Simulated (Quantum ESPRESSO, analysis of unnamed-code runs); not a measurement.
# Vibrations at H_O in SiO2 (P3_221) from displaced atoms (Quantum ESPRESSO)

Aim: the highest vibrational modes at H_O in SiO2 (P3_221), charge 0, from forces under small displacements. Model: a cell of 72 host atoms with 1 O taken out and 1 H put in.

Method: Quantum ESPRESSO plane-wave DFT, PBE, GBRV 1.5 PBE potentials; relaxation and finite-displacement force constants of a defect supercell, in Quantum ESPRESSO 7.5.

## 1. The structure

The cell holds 72 atoms: 24 Si, 47 O and 1 H. Cell: a = 10.045 Å, b = 10.045 Å, c = 11.021 Å, α = 90.0°, β = 90.0°, γ = 120.0°. It derives from SiO2. Nearest the centre at fractional (0.293, 0.421, 0.436): H5 at 0.01 Å, Si11 at 1.62 Å, Si21 at 1.62 Å, O17 at 2.62 Å, O25 at 2.66 Å, O27 at 2.67 Å, O7 at 2.67 Å, O4 at 2.68 Å.

The host's cell was relaxed beforehand at this level; the supercell's shortest repeat is 10.0 Å, and it is sampled at the zone centre.

## 2. Relaxation

Harmonic modes want a structure without forces; the start is slightly displaced and has no symmetry.

Input file pw.in:

```
&CONTROL
  calculation = 'relax'
  prefix = 'pwscf'
  outdir = './tmp'
  pseudo_dir = './pseudo'
  tprnfor = .true.
  disk_io = 'low'
  nstep = 90
  forc_conv_thr = 0.00047
  etot_conv_thr = 0.0001
/
&SYSTEM
  ibrav = 0
  nat = 72
  ntyp = 3
  ecutwfc = 45
  ecutrho = 360
  nbnd = 198
  occupations = 'smearing'
  smearing = 'fd'
  degauss = 0.00073499
  nspin = 2
  starting_magnetization(1) = 0.125
  starting_magnetization(2) = 0.0833
  starting_magnetization(3) = 0.5
  tot_magnetization = 1
  nosym = .true.
/
&ELECTRONS
  conv_thr = 7d-08
  electron_maxstep = 100
  mixing_beta = 0.3
/
&IONS
  ion_dynamics = 'bfgs'
/
ATOMIC_SPECIES
Si    28.0850 si_pbe_v1.uspp.F.UPF
O     15.9990 o_pbe_v1.2.uspp.F.UPF
H      1.0080 h_pbe_v1.4.uspp.F.UPF
CELL_PARAMETERS angstrom
  10.0453486328    0.0000000000    0.0000000000
  -5.0226743164    8.6995271960    0.0000000000
   0.0000000000    0.0000000000   11.0208862231
ATOMIC_POSITIONS angstrom
Si    -1.1966638371    2.0771957294    1.8327022843
Si     1.3012959912    2.2702289898   -0.0148746983
Si     2.3942667329    0.0201032287    3.6662456616
O     -1.0813596195    3.2442456596    2.9746972926
H      0.8295061982    3.6457822687    4.8057195623
O      0.2545570595    1.7827266596    1.1256653989
O      1.4107663211    1.0935225031    4.3502874507
O      2.7519383033    2.5278620230    0.7083537373
O      3.3416134085    0.6872203444    2.5033477284
Si    -1.2047626829    2.0719870322    7.3489570985
Si     1.2917028323    2.2698827525    5.4957653254
[... 1 atom line left out ...]
O     -1.0725403216    3.2501638768    8.4710330925
[... 1 atom line left out ...]
O      0.2257516742    1.8040319812    6.6633550982
[... 1 atom line left out ...]
O      2.7458426144    2.5768799684    6.2261617792
[... 3 atom lines left out ...]
Si    -0.1149255002    4.3428139843    3.6755377856
[... 3 atom lines left out ...]
O     -1.0790000440    5.4611698633    4.3967687009
[... 1 atom line left out ...]
O      0.8241720530    5.0626408476    2.5346787499
[... 1 atom line left out ...]
Si    -1.1996415528    6.6101016424    5.5102702895
Si    -0.1246262977    4.3672555146    9.1938681985
[... 2 atom lines left out ...]
O     -2.2865730453    6.1578536765    6.6176496851
[... 1 atom line left out ...]
O      0.2465883040    6.9303086676    6.2022520358
O      0.8185658302    5.0428689658    8.0589374350
Si     3.8233459360    2.0696255914    1.8473512965
[... 2 atom lines left out ...]
O      3.9377524732    3.2514790294    2.9722351762
[... 4 atom lines left out ...]
O      8.3639007267    0.6669717845    2.5598363553
Si     3.8476176343    2.0717274728    7.3431487196
Si     6.3349311807    2.2624217668    5.5269219129
[... 5 atom lines left out ...]
O      7.7574603664    2.5347710313    6.2395387467
[... 1 atom line left out ...]
Si     1.3357639518    6.4006677798    1.8336865244
[... 1 atom line left out ...]
Si     4.9043500783    4.3508352257    3.6623440873
O      1.4461064246    7.5785721666    2.9672004393
[... 1 atom line left out ...]
O      2.7478580992    6.1570286811    1.1320227788
O      3.9440046423    5.4550097526    4.3873647151
[... 2 atom lines left out ...]
Si     1.3062012979    6.4017486136    7.3615004127
Si     3.8404887340    6.6247020236    5.5185713692
[... 3 atom lines left out ...]
O      2.7836497944    6.1749201579    6.6257950933
[... 2 atom lines left out ...]
O      5.8189495936    5.0436773919    8.0522080240
K_POINTS gamma
```

Launch:

```bash
$ OMP_NUM_THREADS=1 mpirun -n 4 pw.x -in pw.in > pw.out
```

What it wrote:

```text
[shortened: banners, details of potentials and solvers, and blank lines are left out]
     gamma-point specific algorithms are used
     one sub-group per band group will be used
     scalapack distributed-memory algorithm (size of sub-group:  2*  2 procs)
     bravais-lattice index     =            0
     lattice parameter (alat)  =      18.9830  a.u.
     unit-cell volume          =    6499.4078 (a.u.)^3
     number of atoms/cell      =           72
     number of atomic types    =            3
     number of electrons       =       379.00 (up: 190.00, down: 189.00)
     number of Kohn-Sham states=          198
     kinetic-energy cutoff     =      45.0000  Ry
     charge density cutoff     =     360.0000  Ry
     scf convergence threshold =      7.0E-08
     mixing beta               =       0.3000
     number of iterations used =            8  plain     mixing
     energy convergence thresh.=      1.0E-04
     force convergence thresh. =      4.7E-04
     Exchange-correlation=  SLA  PW   PBX  PBC
                           (   1   4   3   4   0   0   0)
     nstep                     =           90
     crystal axes: (cart. coord. in units of alat)
               a(1) = (   1.000000   0.000000   0.000000 )
               a(2) = (  -0.500000   0.866025   0.000000 )
               a(3) = (   0.000000   0.000000   1.097113 )
     PseudoPot. # 1 for Si read from file:
     si_pbe_v1.uspp.F.UPF
     Pseudo is Ultrasoft + core correction, Zval =  4.0
[...]
PseudoPot. # 2 for O  read from file:
     o_pbe_v1.2.uspp.F.UPF
     Pseudo is Ultrasoft + core correction, Zval =  6.0
[...]
PseudoPot. # 3 for H  read from file:
     h_pbe_v1.4.uspp.F.UPF
     Pseudo is Ultrasoft, Zval =  1.0
     atomic species   valence    mass     pseudopotential
     Si                4.00    28.08500     Si( 1.00)
     O                 6.00    15.99900     O ( 1.00)
     H                 1.00     1.00800     H ( 1.00)
     Starting magnetic structure
     atomic species   magnetization
     Si              0.125
     O               0.083
     H               0.500
     No symmetry found
     site n.     atom                  positions (alat units)
         1        Si     tau(   1) = (  -0.1191262   0.2067818   0.1824429  )
         2        Si     tau(   2) = (   0.1295421   0.2259980  -0.0014808  )
         3        Si     tau(   3) = (   0.2383458   0.0020012   0.3649695  )
         4        O      tau(   4) = (  -0.1076478   0.3229600   0.2961268  )
[...]
number of k points=     1  Fermi-Dirac smearing, width (Ry)=  0.0007
                       cart. coord. in units 2pi/alat
        k(    1) = (   0.0000000   0.0000000   0.0000000), wk =   1.0000000
     Dense  grid:   374742 G-vectors     FFT dimensions: ( 120, 120, 125)
     Smooth grid:   132564 G-vectors     FFT dimensions: (  81,  81,  90)
     Check: negative core charge=   -0.000001
     Generating pointlists ...
     new r_m :   0.0655 (alat units)  1.2432 (a.u.) for type    1
     new r_m :   0.0655 (alat units)  1.2432 (a.u.) for type    2
     new r_m :   0.0660 (alat units)  1.2528 (a.u.) for type    3
     starting charge     378.9838, renormalised to     379.0000
     Self-consistent Calculation
     iteration #  1     ecut=    45.00 Ry     beta= 0.30
     total energy              =   -1754.43456559 Ry
     estimated scf accuracy    <      19.17364386 Ry
     total magnetization       =     1.00 Bohr mag/cell
     absolute magnetization    =     3.11 Bohr mag/cell
     iteration #  2     ecut=    45.00 Ry     beta= 0.30
     total energy              =   -1756.48095737 Ry
     estimated scf accuracy    <       1.71094080 Ry
     total magnetization       =     1.00 Bohr mag/cell
[...]
[... 315 further cycles ...]
[...]
iteration #  6     ecut=    45.00 Ry     beta= 0.30
     total energy              =   -1757.00083225 Ry
     estimated scf accuracy    <          2.3E-09 Ry
     total magnetization       =     1.00 Bohr mag/cell
     absolute magnetization    =     1.06 Bohr mag/cell
     iteration #  7     ecut=    45.00 Ry     beta= 0.30
     Magnetic moment per site  (integrated on atomic sphere of radius R)
     atom   1 (R=0.062)  charge=  0.4095  magn=  0.0011
     atom   2 (R=0.062)  charge=  0.4088  magn= -0.0000
     atom   3 (R=0.062)  charge=  0.4106  magn=  0.0004
     atom   4 (R=0.065)  charge=  4.5046  magn=  0.0365
[...]
End of self-consistent calculation
 ------ SPIN UP ------------
          k = 0.0000 0.0000 0.0000 ( 16568 PWs)   bands (ev):
   -17.2711 -16.8570 -16.8531 -16.8414 -16.8356 -16.8100 -16.7883 -16.7606
   -16.6509 -16.3990 -16.3870 -16.3753 -16.3517 -16.3355 -16.1926 -15.9103
   -15.9040 -15.8808 -15.8408 -15.8376 -15.8085 -15.7856 -15.6466 -15.3056
   -15.3022 -15.2972 -15.2920 -15.2789 -15.2707 -15.2690 -15.2663 -15.2609
[...]
------ SPIN DOWN ----------
          k = 0.0000 0.0000 0.0000 ( 16568 PWs)   bands (ev):
   -17.2670 -16.8553 -16.8514 -16.8371 -16.8285 -16.8081 -16.7847 -16.7538
   -16.6316 -16.3950 -16.3862 -16.3719 -16.3432 -16.3193 -16.1655 -15.9056
   -15.8964 -15.8711 -15.8376 -15.8332 -15.7989 -15.7645 -15.6174 -15.3047
   -15.2997 -15.2947 -15.2882 -15.2748 -15.2674 -15.2658 -15.2626 -15.2597
[...]
the spin up/dw Fermi energies are     6.8116    3.3569 ev
!    total energy              =   -1757.00083227 Ry
     estimated scf accuracy    <          2.1E-10 Ry
     smearing contrib. (-TS)   =       0.00000000 Ry
     internal energy E=F+TS    =   -1757.00083227 Ry
     The total energy is F=E-TS. E is the sum of the following terms:
     one-electron contribution =    -907.31296654 Ry
     hartree contribution      =     649.60844138 Ry
     xc contribution           =    -456.28149693 Ry
     ewald contribution        =   -1043.01481019 Ry
     total magnetization       =     1.00 Bohr mag/cell
     absolute magnetization    =     1.06 Bohr mag/cell
     convergence has been achieved in   7 iterations
     Forces acting on atoms (cartesian axes, Ry/au):
     atom    1 type  1   force =     0.00040758    0.00020344   -0.00020308
     atom    2 type  1   force =    -0.00002923    0.00019808   -0.00008758
     atom    3 type  1   force =    -0.00025483   -0.00000389    0.00007420
     atom    4 type  2   force =     0.00003712   -0.00000162    0.00014628
[...]
Total force =     0.002661     Total SCF correction =     0.000052
     Energy error            =      1.1E-05 Ry
     Gradient error          =      5.2E-04 Ry/Bohr
     number of scf cycles    =  43
     number of bfgs steps    =  42
     energy             old  =   -1757.0008211351 Ry
     energy             new  =   -1757.0008322694 Ry
     CASE: energy            _new < energy            _old
     new trust radius        =       0.0048167620 bohr
     new conv_thr            =       0.0000000007 Ry
ATOMIC_POSITIONS (angstrom)
Si              -1.2002224860        2.0865102776        1.8296180592
Si               1.3132589387        2.3190385581       -0.0025175299
Si               2.3604418395        0.0314492941        3.6792713270
O               -1.1578229855        3.2918088517        2.9273515916
[...]
Check: negative core charge=   -0.000001
     Generating pointlists ...
     Self-consistent Calculation
     iteration #  1     ecut=    45.00 Ry     beta= 0.30
     total energy              =   -1757.00084332 Ry
     estimated scf accuracy    <       0.00002835 Ry
     total magnetization       =     1.00 Bohr mag/cell
     absolute magnetization    =     1.06 Bohr mag/cell
     iteration #  2     ecut=    45.00 Ry     beta= 0.30
     total energy              =   -1757.00084046 Ry
     estimated scf accuracy    <       0.00001022 Ry
     total magnetization       =     1.00 Bohr mag/cell
[...]
iteration #  6     ecut=    45.00 Ry     beta= 0.30
     total energy              =   -1757.00084244 Ry
     estimated scf accuracy    <          2.0E-09 Ry
     total magnetization       =     1.00 Bohr mag/cell
     absolute magnetization    =     1.06 Bohr mag/cell
     iteration #  7     ecut=    45.00 Ry     beta= 0.30
     Magnetic moment per site  (integrated on atomic sphere of radius R)
     atom   1 (R=0.062)  charge=  0.4095  magn=  0.0011
     atom   2 (R=0.062)  charge=  0.4088  magn= -0.0000
     atom   3 (R=0.062)  charge=  0.4107  magn=  0.0004
     atom   4 (R=0.065)  charge=  4.5047  magn=  0.0366
[...]
End of self-consistent calculation
 ------ SPIN UP ------------
          k = 0.0000 0.0000 0.0000 ( 16568 PWs)   bands (ev):
   -17.2713 -16.8571 -16.8531 -16.8417 -16.8360 -16.8110 -16.7877 -16.7612
   -16.6508 -16.3998 -16.3877 -16.3754 -16.3513 -16.3355 -16.1925 -15.9106
   -15.9043 -15.8809 -15.8410 -15.8378 -15.8088 -15.7857 -15.6468 -15.3057
   -15.3025 -15.2975 -15.2921 -15.2797 -15.2705 -15.2699 -15.2668 -15.2612
[...]
------ SPIN DOWN ----------
          k = 0.0000 0.0000 0.0000 ( 16568 PWs)   bands (ev):
   -17.2672 -16.8553 -16.8513 -16.8373 -16.8292 -16.8091 -16.7841 -16.7544
   -16.6315 -16.3958 -16.3869 -16.3721 -16.3428 -16.3193 -16.1654 -15.9059
   -15.8967 -15.8711 -15.8377 -15.8335 -15.7992 -15.7646 -15.6175 -15.3049
   -15.3001 -15.2950 -15.2885 -15.2752 -15.2680 -15.2657 -15.2631 -15.2602
[...]
the spin up/dw Fermi energies are     6.8129    3.3580 ev
!    total energy              =   -1757.00084246 Ry
     estimated scf accuracy    <          2.1E-10 Ry
     smearing contrib. (-TS)   =       0.00000000 Ry
     internal energy E=F+TS    =   -1757.00084246 Ry
     The total energy is F=E-TS. E is the sum of the following terms:
     one-electron contribution =    -907.36508351 Ry
     hartree contribution      =     649.63350168 Ry
     xc contribution           =    -456.28295722 Ry
     ewald contribution        =   -1042.98630341 Ry
     total magnetization       =     1.00 Bohr mag/cell
     absolute magnetization    =     1.06 Bohr mag/cell
     convergence has been achieved in   7 iterations
     Forces acting on atoms (cartesian axes, Ry/au):
     atom    1 type  1   force =     0.00017301    0.00033684   -0.00027363
     atom    2 type  1   force =     0.00029391    0.00008507    0.00010055
     atom    3 type  1   force =     0.00002093    0.00024433    0.00002826
     atom    4 type  2   force =    -0.00003446    0.00007613    0.00014847
[...]
Total force =     0.002422     Total SCF correction =     0.000053
     Energy error            =      1.0E-05 Ry
     Gradient error          =      4.5E-04 Ry/Bohr
     bfgs converged in  44 scf cycles and  43 bfgs steps
     (criteria: energy <  1.0E-04 Ry, force <  4.7E-04 Ry/Bohr)
     End of BFGS Geometry Optimization
     Final energy             =   -1757.0008424608 Ry
Begin final coordinates
ATOMIC_POSITIONS (angstrom)
Si              -1.2002224860        2.0865102776        1.8296180592
Si               1.3132589387        2.3190385581       -0.0025175299
Si               2.3604418395        0.0314492941        3.6792713270
O               -1.1578229855        3.2918088517        2.9273515916
[...]
End final coordinates
   JOB DONE.
```

Wall time 59 min (4 MPI ranks of Arm Neoverse V1, shared host); peak memory 2.3 GiB; 3.9 h of CPU time.

(Part 1 of 2 ends here.)

[Logs are printed without paths, hosts, clocks, repeated set-up lines and the standing remarks that a program may print on its own settings, such as how far it seeks lower states.]

[Hosts, paths, dates, database ids (printed as entryN), source tags and the programs' standing remarks are cut or masked in the printed files.]
